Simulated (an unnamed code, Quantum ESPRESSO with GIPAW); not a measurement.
# From a shielding tensor to span, skew and asymmetry: 19F in YOF

A GIPAW calculation (PBE, plane-wave PAW, Quantum ESPRESSO with GIPAW in a patched development version; no macroscopic shape term) gives this shielding tensor, in ppm and Cartesian axes, for one F site of YOF (atom 3; bound to Y4; site symmetry -4m2):

```
    231.11        0.00        0.00
      0.00      231.11        0.00
      0.00        0.00      217.77
```

The cell is the P4/nmm form of a database entry, atoms relaxed, static and at 0 K.

Shifts follow from reference lines fitted to measured solids with this functional and these files. 19F: δ = (115.5 − σ) / 1.179, zero at CFCl3, fitted to 7 measured values, from BaF2, CdF2, KF, LiF, MgF2, NaF and ZnF2, with a scatter of 6.5 ppm r.m.s. (CaF2 fall off this line, as semilocal functionals put their cations' empty d or f shells too low, and are left out), on σ without the shape term. Kinds of site that fitted badly were split off after the misses were seen, so the scatter is that of the points kept.

**Task.** Find the isotropic shielding, the principal values, span and skew, and the reduced anisotropy and asymmetry, and turn them into shifts.

1. The isotropic value is a third of the trace: (231.11 + 231.11 + 217.77) / 3 = 226.7 ppm.

2. Line positions depend to first order on the symmetric part alone, (σ + σᵀ)/2, which here differs from the tensor by rounding at most. Less the isotropic value it is

```
      4.45        0.00        0.00
      0.00        4.45        0.00
      0.00        0.00       -8.89
```

3. For this traceless matrix D, let p = tr(D²)/6 = 19.77 and q = det(D)/2 = -87.92. With φ = arccos(q / p^(3/2)) / 3 = 60.00°, the eigenvalues are 2√p cos(φ + 120°·m): 4.4, 4.4 and -8.9. So σ11 = 217.8, σ22 = 231.1 and σ33 = 231.1 ppm.

4. Span Ω = σ33 − σ11 = 13.3 ppm. Skew κ = 3(σ_iso − σ22)/Ω = -1.00.

5. In the Haeberlen order, zz is the value farthest from σ_iso (217.8), yy the nearest (231.1). The reduced anisotropy is σ_zz − σ_iso = -8.9 ppm and η = (σ_yy − σ_xx)/(σ_zz − σ_iso) = 0.00. η = 0 and κ = ±1 follow from the axis through the site.

6. On the shift scale δ = (115.5 − σ) / 1.179: δ_iso = -94.3 ppm, δ11 = -86.7, δ22 = -98.0, δ33 = -98.0 ppm. From the shielding alone, a static powder pattern of a rigid site has its edges at δ11 and δ33 and its peak at δ22; dipolar couplings among these abundant spins would blur it. The line's scatter, 6.5 ppm, is the least error to expect on δ_iso. The slope was fitted to isotropic values, so its use on principal values is an assumption.

Measured cost of this study's runs, whether or not they are used above (PBE, YOF, 6 atoms, k-mesh 4×4×3, cutoff 55 Ry), all on 2 MPI ranks of Arm Neoverse V2, shared host:

| program | run | wall time |
| --- | --- | --- |
| Quantum ESPRESSO's pw.x | SCF | 31 s |
| Quantum ESPRESSO's gipaw.x | NMR shieldings | 2.3 min |

Each time is that of one step. Some steps read the files of earlier runs, which need not all be listed here.

[Banner, clock, file and message-heading lines were taken out of the pw.x and gipaw.x logs.]

[Logs are printed without paths, hosts, clocks, repeated set-up lines and the standing remarks that a program may print on its own settings, such as how far it seeks lower states.]

[Hosts, paths, dates, database ids (printed as entryN), source tags and the programs' standing remarks are cut or masked in the printed files.]

[This study's Quantum ESPRESSO runs used a patched development version (8.0dev).]
